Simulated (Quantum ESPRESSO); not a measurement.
# Bilayer T-SnO2: surface electronic structure, part 2 of 6

How far below the vacuum do the levels of bilayer T-SnO2 lie, and where along the normal do they sit?

Quantum ESPRESSO 7.5; DFT, PBEsol, plane waves, ultrasoft GBRV pseudopotentials, scalar-relativistic (the session's first sound run).

So far. Step 2 (The crystal that the slab is cut from): The run ends at a pressure of -4.94 GPa, with forces up to 0.37 eV/Å.

### 3. Relaxation

System of this step: SnO2. The cell holds 6 atoms: 4 O and 2 Sn. Its edges and angles: a = 3.234 Å, b = 3.234 Å, c = 21.831 Å, α = 90.0°, β = 90.0°, γ = 120.0°. It derives from SnO2. How the cell was made: sheets cut from a layered crystal; 2 sheets. Regions: L1, 1 atom (1 O); L2, 1 atom (1 Sn); L3, 1 atom (1 O); mid, 1 atom (1 O); rest, 2 atoms (1 Sn and 1 O). Vacuum lies along c.

Levels and vacuum steps follow bond lengths, so the atoms are relaxed first. A dispersion term is on, which sets the spacing of the sheets.

File relax.in:

```
&control
  calculation = 'relax'
  prefix = 'pes'
  outdir = './tmp'
  pseudo_dir = './pp'
  tprnfor = .true.
  nstep = 45
  forc_conv_thr = 0.00117
/
&system
  ibrav = 0
  nat = 6
  ntyp = 2
  ecutwfc = 40.0
  ecutrho = 200.0
  occupations = 'smearing'
  nbnd = 34
  smearing = 'fd'
  degauss = 0.00147
  vdw_corr = 'dft-d3'
  dftd3_version = 4
/
&electrons
  conv_thr = 6e-09
  mixing_beta = 0.3
  electron_maxstep = 120
  mixing_mode = 'local-TF'
/
&ions
/
ATOMIC_SPECIES
O 15.9990 o_pbesol_v1.2.uspp.F.UPF
Sn 118.7100 sn_pbesol_v1.4.uspp.F.UPF
CELL_PARAMETERS angstrom
 3.234186150 0.000000000 0.000000000
 -1.617093075 2.800887367 0.000000000
 0.000000000 0.000000000 21.831339259
ATOMIC_POSITIONS crystal
O 0.666666667 0.333333333 0.656457173
Sn 0.000000000 1.000000000 0.609947276
O 0.333333333 0.666666667 0.563437380
O 0.000000000 0.000000000 0.436562620
Sn 0.333333333 0.666666667 0.390052724
O 0.666666667 0.333333333 0.343542827
K_POINTS automatic
6 6 1 0 0 0
```

Command:

```sh
$ OMP_NUM_THREADS=1 mpirun -n 8 pw.x -nk 4 -in relax.in > relax.out
```

The program printed:

```text
[banner, memory and clock lines left out]
Program PWSCF v.7.5 starts

          URL

     Message from routine setup:
     using ibrav=0 with symmetry is DISCOURAGED, use correct ibrav instead

     bravais-lattice index     =            0
     lattice parameter (alat)  =       6.1117  a.u.
     unit-cell volume          =    1334.5586 (a.u.)^3
     number of atoms/cell      =            6
     number of atomic types    =            2
     number of electrons       =        52.00
     number of Kohn-Sham states=           34
     kinetic-energy cutoff     =      40.0000  Ry
     charge density cutoff     =     200.0000  Ry
     scf convergence threshold =      6.0E-09
     mixing beta               =       0.3000
     number of iterations used =            8  local-TF  mixing
     energy convergence thresh.=      1.0E-04
     force convergence thresh. =      1.2E-03
     Exchange-correlation= SLA  PW   PSX  PSC
                           (   1   4  10   8   0   0   0)
     nstep                     =           45

     celldm(1)=   6.111726  celldm(2)=   0.000000  celldm(3)=   0.000000
     celldm(4)=   0.000000  celldm(5)=   0.000000  celldm(6)=   0.000000

     crystal axes: (cart. coord. in units of alat)
               a(1) = (   1.000000   0.000000   0.000000 )
               a(2) = (  -0.500000   0.866025   0.000000 )
               a(3) = (   0.000000   0.000000   6.750180 )

     reciprocal axes: (cart. coord. in units 2 pi/alat)
               b(1) = (  1.000000  0.577350 -0.000000 )
               b(2) = (  0.000000  1.154701  0.000000 )
               b(3) = (  0.000000 -0.000000  0.148144 )

     PseudoPot. # 1 for O  read from file:
     ./pp/o_pbesol_v1.2.uspp.F.UPF
     Pseudo is Ultrasoft + core correction, Zval =  6.0
     Generated by new atomic code, or converted to UPF format
     Using radial grid of  737 points,  5 beta functions with:
                l(1) =   0
                l(2) =   0
                l(3) =   1
                l(4) =   1
                l(5) =   2
     Q(r) pseudized with  8 coefficients,  rinner =    0.900   0.900   0.900
                                                       0.900   0.900

     PseudoPot. # 2 for Sn read from file:
     ./pp/sn_pbesol_v1.4.uspp.F.UPF
     Pseudo is Ultrasoft + core correction, Zval = 14.0
     Generated by new atomic code, or converted to UPF format
     Using radial grid of  891 points,  6 beta functions with:
                l(1) =   0
                l(2) =   0
                l(3) =   1
                l(4) =   1
                l(5) =   2
                l(6) =   2
     Q(r) pseudized with  8 coefficients,  rinner =    1.350   1.350   1.350
                                                       1.350   1.350

     atomic species   valence    mass     pseudopotential
     O                 6.00    15.99900     O ( 1.00)
     Sn               14.00   118.71000     Sn( 1.00)

     12 Sym. Ops., with inversion, found ( 6 have fractional translation)

   Cartesian axes

     site n.     atom                  positions (alat units)
         1        O      tau(   1) = (   0.5000000   0.2886751   4.4312042  )
         2        Sn     tau(   2) = (  -0.5000000   0.8660254   4.1172540  )
         3        O      tau(   3) = (  -0.0000000   0.5773503   3.8033038  )
         4        O      tau(   4) = (   0.0000000   0.0000000   2.9468763  )
         5        Sn     tau(   5) = (  -0.0000000   0.5773503   2.6329262  )
         6        O      tau(   6) = (   0.5000000   0.2886751   2.3189760  )

     DFT-D3 Dispersion Correction (3-body terms):
       Reference C6 values for interpolation:

         atom   Coordination number   C6
         O          0.000            31.01
         O          0.993            25.63
         O          1.989            20.74
         Sn         0.000          1255.14
         Sn         0.951          1084.09
         Sn         1.950          1010.83
         Sn         2.926           818.29
         Sn         3.912           672.20

       Values used:

         atom   Coordination number  R0_AB[au]  C6      C8
         O          2.878            2.345     20.74    418.58
         Sn         9.679            3.957    672.20  84369.06
         O          2.886            2.345     20.74    418.58
         O          2.886            2.345     20.74    418.58
         Sn         9.679            3.957    672.20  84369.06
         O          2.878            2.345     20.74    418.58

         Molecular C6 ( Ry / a.u.^6 ) =      4777.50

     number of k points=     7  Fermi-Dirac smearing, width (Ry)=  0.0015
                       cart. coord. in units 2pi/alat
        k(    1) = (   0.0000000   0.0000000   0.0000000), wk =   0.0555556
        k(    2) = (   0.0000000   0.1924501   0.0000000), wk =   0.3333333
        k(    3) = (   0.0000000   0.3849002   0.0000000), wk =   0.3333333
        k(    4) = (   0.0000000  -0.5773503   0.0000000), wk =   0.1666667
        k(    5) = (   0.1666667   0.2886751   0.0000000), wk =   0.3333333
        k(    6) = (   0.1666667   0.4811252   0.0000000), wk =   0.6666667
        k(    7) = (   0.3333333   0.5773503   0.0000000), wk =   0.1111111

     Dense  grid:    63815 G-vectors     FFT dimensions: (  27,  27, 192)

     Smooth grid:    45767 G-vectors     FFT dimensions: (  27,  27, 180)

     Check: negative core charge=   -0.000001

     Initial potential from superposition of free atoms

     starting charge      49.9999, renormalised to      52.0000

     negative rho (up, down):  2.631E-04 0.000E+00
     Starting wfcs are   34 randomized atomic wfcs

     per-process dynamical memory:    38.1 Mb

     Self-consistent Calculation

     iteration #  1     ecut=    40.00 Ry     beta= 0.30
     Davidson diagonalization with overlap
     ethr =  1.00E-02,  avg # of iterations =  5.7

     negative rho (up, down):  1.300E-03 0.000E+00

     total energy              =    -447.17370945 Ry
     estimated scf accuracy    <       1.59624672 Ry

     iteration #  2     ecut=    40.00 Ry     beta= 0.30
     Davidson diagonalization with overlap
     ethr =  3.07E-03,  avg # of iterations =  2.1

     negative rho (up, down):  1.127E-02 0.000E+00

     total energy              =    -446.78770680 Ry
     estimated scf accuracy    <       0.90331216 Ry

     iteration #  3     ecut=    40.00 Ry     beta= 0.30
     Davidson diagonalization with overlap
     ethr =  1.74E-03,  avg # of iterations =  3.1

     negative rho (up, down):  2.501E-02 0.000E+00

     total energy              =    -446.86397768 Ry
     estimated scf accuracy    <       0.13804134 Ry

[...]
DFT-D3 Dispersion         =      -0.05125477 Ry

     convergence has been achieved in  14 iterations

[...]
Forces acting on atoms (cartesian axes, Ry/au):

[...]
atom    5 type  2   force =     0.00000000    0.00000000    0.00250836
     atom    6 type  1   force =     0.00000000    0.00000000   -0.00159745

     Total force =     0.007871     Total SCF correction =     0.000015
     Energy error            =      1.3E-04 Ry
     Gradient error          =      4.7E-03 Ry/Bohr

     number of scf cycles    =   9
     number of bfgs steps    =   8

     energy             old  =    -446.8741576196 Ry
     energy             new  =    -446.8742855698 Ry

     CASE: energy            _new < energy            _old

     new trust radius        =       0.0248493925 bohr
     new conv_thr            =            7.7E-11 Ry

ATOMIC_POSITIONS (crystal)
[...]
Sn               0.3333333330        0.6666666670        0.3917324216
O                0.6666666670        0.3333333330        0.3467545793

     XML data file
     NEW-OLD atomic charge density approx. for the potential

     Check: negative core charge=   -0.000001

[...]
per-process dynamical memory:    69.5 Mb

     Self-consistent Calculation

[...]
Dav
[... cut ...]
 40.00 Ry     beta= 0.30
[...]
End of self-consistent calculation

[...]
k = 0.0000-0.5774 0.0000 (  5724 PWs)   bands (ev):

[...]
k = 0.1667 0.4811 0.0000 (  5710 PWs)   bands (ev):

[...]
9.2793   9.4056

          k = 0.3333 0.5774 0.0000 (  5760 PWs)   bands (ev):

[...]
8.5806   8.5887

     the Fermi energy is    -0.1551 ev

!    total energy              =    -446.87524495 Ry
[...]
smearing contrib. (-TS)   =      -0.00000000 Ry
     internal energy E=F+TS    =    -446.87524495 Ry

     The total energy is F=E-TS. E is the sum of the following terms:
     one-electron contribution =   -2890.45626279 Ry
     hartree contribution      =    1465.03945795 Ry
     xc contribution           =    -114.26397979 Ry
     ewald contribution        =    1092.85756537 Ry
     DFT-D3 Dispersion         =      -0.05202568 Ry

     convergence has been achieved in  16 iterations

[...]
Forces acting on atoms (cartesian axes, Ry/au):

     atom    1 type  1   force =     0.00000000    0.00000000    0.00532197
     atom    2 type  2   force =     0.00000000   -0.00000000   -0.00375869
     atom    3 type  1   force =     0.00000000    0.00000000   -0.00724266
     atom    4 type  1   force =     0.00000000    0.00000000    0.00724266
     atom    5 type  2   force =    -0.00000000   -0.00000000    0.00375869
     atom    6 type  1   force =     0.00000000    0.00000000   -0.00532197

     Total force =     0.013777     Total SCF correction =     0.000011
     Energy error            =      4.6E-04 Ry
     Gradient error          =      7.2E-03 Ry/Bohr

     number of scf cycles    =  12
     number of bfgs steps    =  11

     energy             old  =    -446.8747881418 Ry
     energy             new  =    -446.8752449503 Ry

     CASE: energy            _new < energy            _old

     new trust radius        =       0.0838666998 bohr
     new conv_thr            =       0.0000000003 Ry

ATOMIC_POSITIONS (crystal)
O                0.6666666670        0.3333333330        0.6489537994
Sn               0.0000000000        1.0000000000        0.6043994920
O                0.3333333330        0.6666666670        0.5599764003
O                0.0000000000       -0.0000000000        0.4400235997
Sn               0.3333333330        0.6666666670        0.3956005080
O                0.6666666670        0.3333333330        0.3510462006

     XML data file
     NEW-OLD atomic charge density approx. for the potential

     Check: negative core charge=   -0.000001

[...]
per-process dynamical memory:    69.5 Mb

     Self-consistent Calculation

[...]
total energy              =    -446.87591946 Ry
     estimated scf accuracy    <       0.00000106 Ry

     iteration # 12     ecut=    40.00 Ry     beta= 0.30
     Davidson diagonalization with overlap
     ethr =  2.04E-09,  avg # of iterations =  2.0

     negative rho (up, down):  2.368E-04 0.000E+00

     total energy              =    -446.87591952 Ry
     estimated scf accuracy    <       0.00000024 Ry

     iteration # 13     ecut=    40.00 Ry     beta= 0.30
     Davidson diagonalization with overlap
     ethr =  4.54E-10,  avg # of iterations =  2.6

     negative rho (up, down):  2.414E-04 0.000E+00

     total energy              =    -446.87591953 Ry
     estimated scf accuracy    <       0.00000007 Ry

     iteration # 14     ecut=    40.00 Ry     beta= 0.30
     Davidson diagonalization with overlap
     ethr =  1.29E-10,  avg # of iterations =  2.0

     negative rho (up, down):  2.455E-04 0.000E+00

     total energy              =    -446.87591955 Ry
     estimated scf accuracy    <          9.7E-09 Ry

     iteration # 15     ecut=    40.00 Ry     beta= 0.30
     Davidson diagonalization with overlap
     ethr =  1.86E-11,  avg # of iterations =  2.3

     negative rho (up, down):  2.476E-04 0.000E+00

     total energy              =    -446.87591954 Ry
     estimated scf accuracy    <          5.8E-09 Ry

     iteration # 16     ecut=    40.00 Ry     beta= 0.30
     Davidson diagonalization with overlap
     ethr =  1.12E-11,  avg # of iterations =  2.1

     negative rho (up, down):  2.489E-04 0.000E+00

     total energy              =    -446.87591955 Ry
     estimated scf accuracy    <          1.4E-09 Ry

     iteration # 17     ecut=    40.00 Ry     beta= 0.30
     Davidson diagonalization with overlap
     ethr =  2.62E-12,  avg # of iterations =  1.7

     negative rho (up, down):  2.490E-04 0.000E+00

     total energy              =    -446.87591955 Ry
     estimated scf accuracy    <          4.0E-10 Ry

     iteration # 18     ecut=    40.00 Ry     beta= 0.30
     Davidson diagonalization with overlap
     ethr =  7.76E-13,  avg # of iterations =  3.1

     negative rho (up, down):  2.486E-04 0.000E+00

     total energy              =    -446.87591955 Ry
     estimated scf accuracy    <          1.1E-09 Ry

     iteration # 19     ecut=    40.00 Ry     beta= 0.30
     Davidson diagonalization with overlap
     ethr =  7.76E-13,  avg # of iterations =  2.6

     negative rho (up, down):  2.487E-04 0.000E+00

     End of self-consistent calculation

          k = 0.0000 0.0000 0.0000 (  5711 PWs)   bands (ev):

[...]
6.7427   7.8505

          k = 0.0000 0.1925 0.0000 (  5673 PWs)   bands (ev):

[...]
7.0747   7.8730

          k = 0.0000 0.3849 0.0000 (  5696 PWs)   bands (ev):

[...]
8.0525   8.2690

          k = 0.0000-0.5774 0.0000 (  5724 PWs)   bands (ev):

[...]
9.3095   9.9025

          k = 0.1667 0.2887 0.0000 (  5678 PWs)   bands (ev):

[...]
-21.3734 -21.3733 -19.2079 -19.1468 -17.1743 -17.1055  -7.2779  -7.1681
    -5.5657  -5.3850  -4.6751  -4.4435  -3.2649  -3.2498  -2.8782  -2.5519
    -2.2106  -1.9541   2.9409   3.0965   5.5157   5.6796   6.6497   7.1897
     7.4561   7.8486

          k = 0.1667 0.4811 0.0000 (  5710 PWs)   bands (ev):

   -22.3105 -22.3088 -21.7318 -21.7314 -21.5326 -21.5322 -21.4364 -21.4362
   -21.3469 -21.3461 -18.4419 -18.4103 -16.9408 -16.9057  -8.3509  -8.2561
    -6.0945  -5.9233  -5.3478  -5.2399  -3.8304  -3.6092  -2.5675  -2.3357
    -2.1340  -1.9539   3.7957   3.8612   6.0650   6.5417   7.6885   8.1616
     9.2773   9.4116

          k = 0.3333 0.5774 0.0000 (  5760 PWs)   bands (ev):

   -22.0824 -22.0824 -22.0759 -22.0755 -21.4445 -21.4445 -21.4445 -21.4437
   -21.4316 -21.4316 -17.4860 -17.4860
```

It took 3 min on 8 MPI ranks of Arm Neoverse V2, shared host; 24 min of CPU time.

Relaxation path:

| step | energy less that of the first step (eV) | largest force (eV/Å) |
| --- | --- | --- |
| 1 | 0.0000 | 0.3744 |
| 2 | -0.0101 | 0.3075 |
| 3 | -0.0171 | 0.2195 |
| 4 | -0.0220 | 0.0874 |
| 5 | -0.0227 | 0.0684 |
| 6 | -0.0232 | 0.0839 |
| 7 | -0.0238 | 0.0948 |
| 8 | -0.0249 | 0.1067 |
| 9 | -0.0267 | 0.1210 |
| 10 | -0.0294 | 0.1381 |
| 11 | -0.0335 | 0.1595 |
| 12 | -0.0397 | 0.1862 |
| 13 | -0.0489 | 0.2187 |
| 14 | -0.0617 | 0.2554 |
| 15 | -0.0759 | 0.3367 |
| 16 | -0.0804 | 0.3547 |
| 17 | -0.0843 | 0.2855 |
| 18 | -0.0914 | 0.1202 |
| 19 | -0.0930 | 0.0297 |
| 20 | -0.0931 | 0.0076 |

The atoms that moved most (Å):

| atom | dx | dy | dz | length |
| --- | --- | --- | --- | --- |
| O1 | 0.000 | 0.000 | -0.365 | 0.365 |
| O6 | 0.000 | 0.000 | 0.365 | 0.365 |
| Sn5 | 0.000 | 0.000 | 0.337 | 0.337 |
| Sn2 | 0.000 | 0.000 | -0.337 | 0.337 |
| O3 | 0.000 | 0.000 | -0.292 | 0.292 |
| O4 | 0.000 | 0.000 | 0.292 | 0.292 |

Final coordinates:

```xyz
6
Lattice="3.2342 0.0000 0.0000 -1.6171 2.8009 0.0000 0.0000 0.0000 21.8313" Properties=species:S:1:pos:R:3
O     1.6171    0.9336   13.9664
Sn   -1.6171    2.8009   12.9790
O     0.0000    1.8673   12.0089
O     0.0000    0.0000    9.8225
Sn    0.0000    1.8673    8.8524
O     1.6171    0.9336    7.8649
```

A gap read on the k-mesh alone can miss the band edges.

This step gave:

```yaml
free_energy: -6080.1008 eV
fermi_energy: -1.140 eV
gap_on_the_k_mesh: 2.105 eV
```

The relaxation ends 16 meV an atom lower, with a largest force of 0.0076 eV/Å.

(Part 2 of 6 ends here.)

[Logs are printed without paths, hosts, clocks, repeated set-up lines and the standing remarks that a program may print on its own settings, such as how far it seeks lower states.]

[Hosts, paths, dates, database ids (printed as entryN), source tags and the programs' standing remarks are cut or masked in the printed files.]

[Maps of the electrostatic potential energy from the unnamed code leave out the sawtooth potential of an applied field or a dipole correction, so their vacuum need not be flat; work functions include it.]
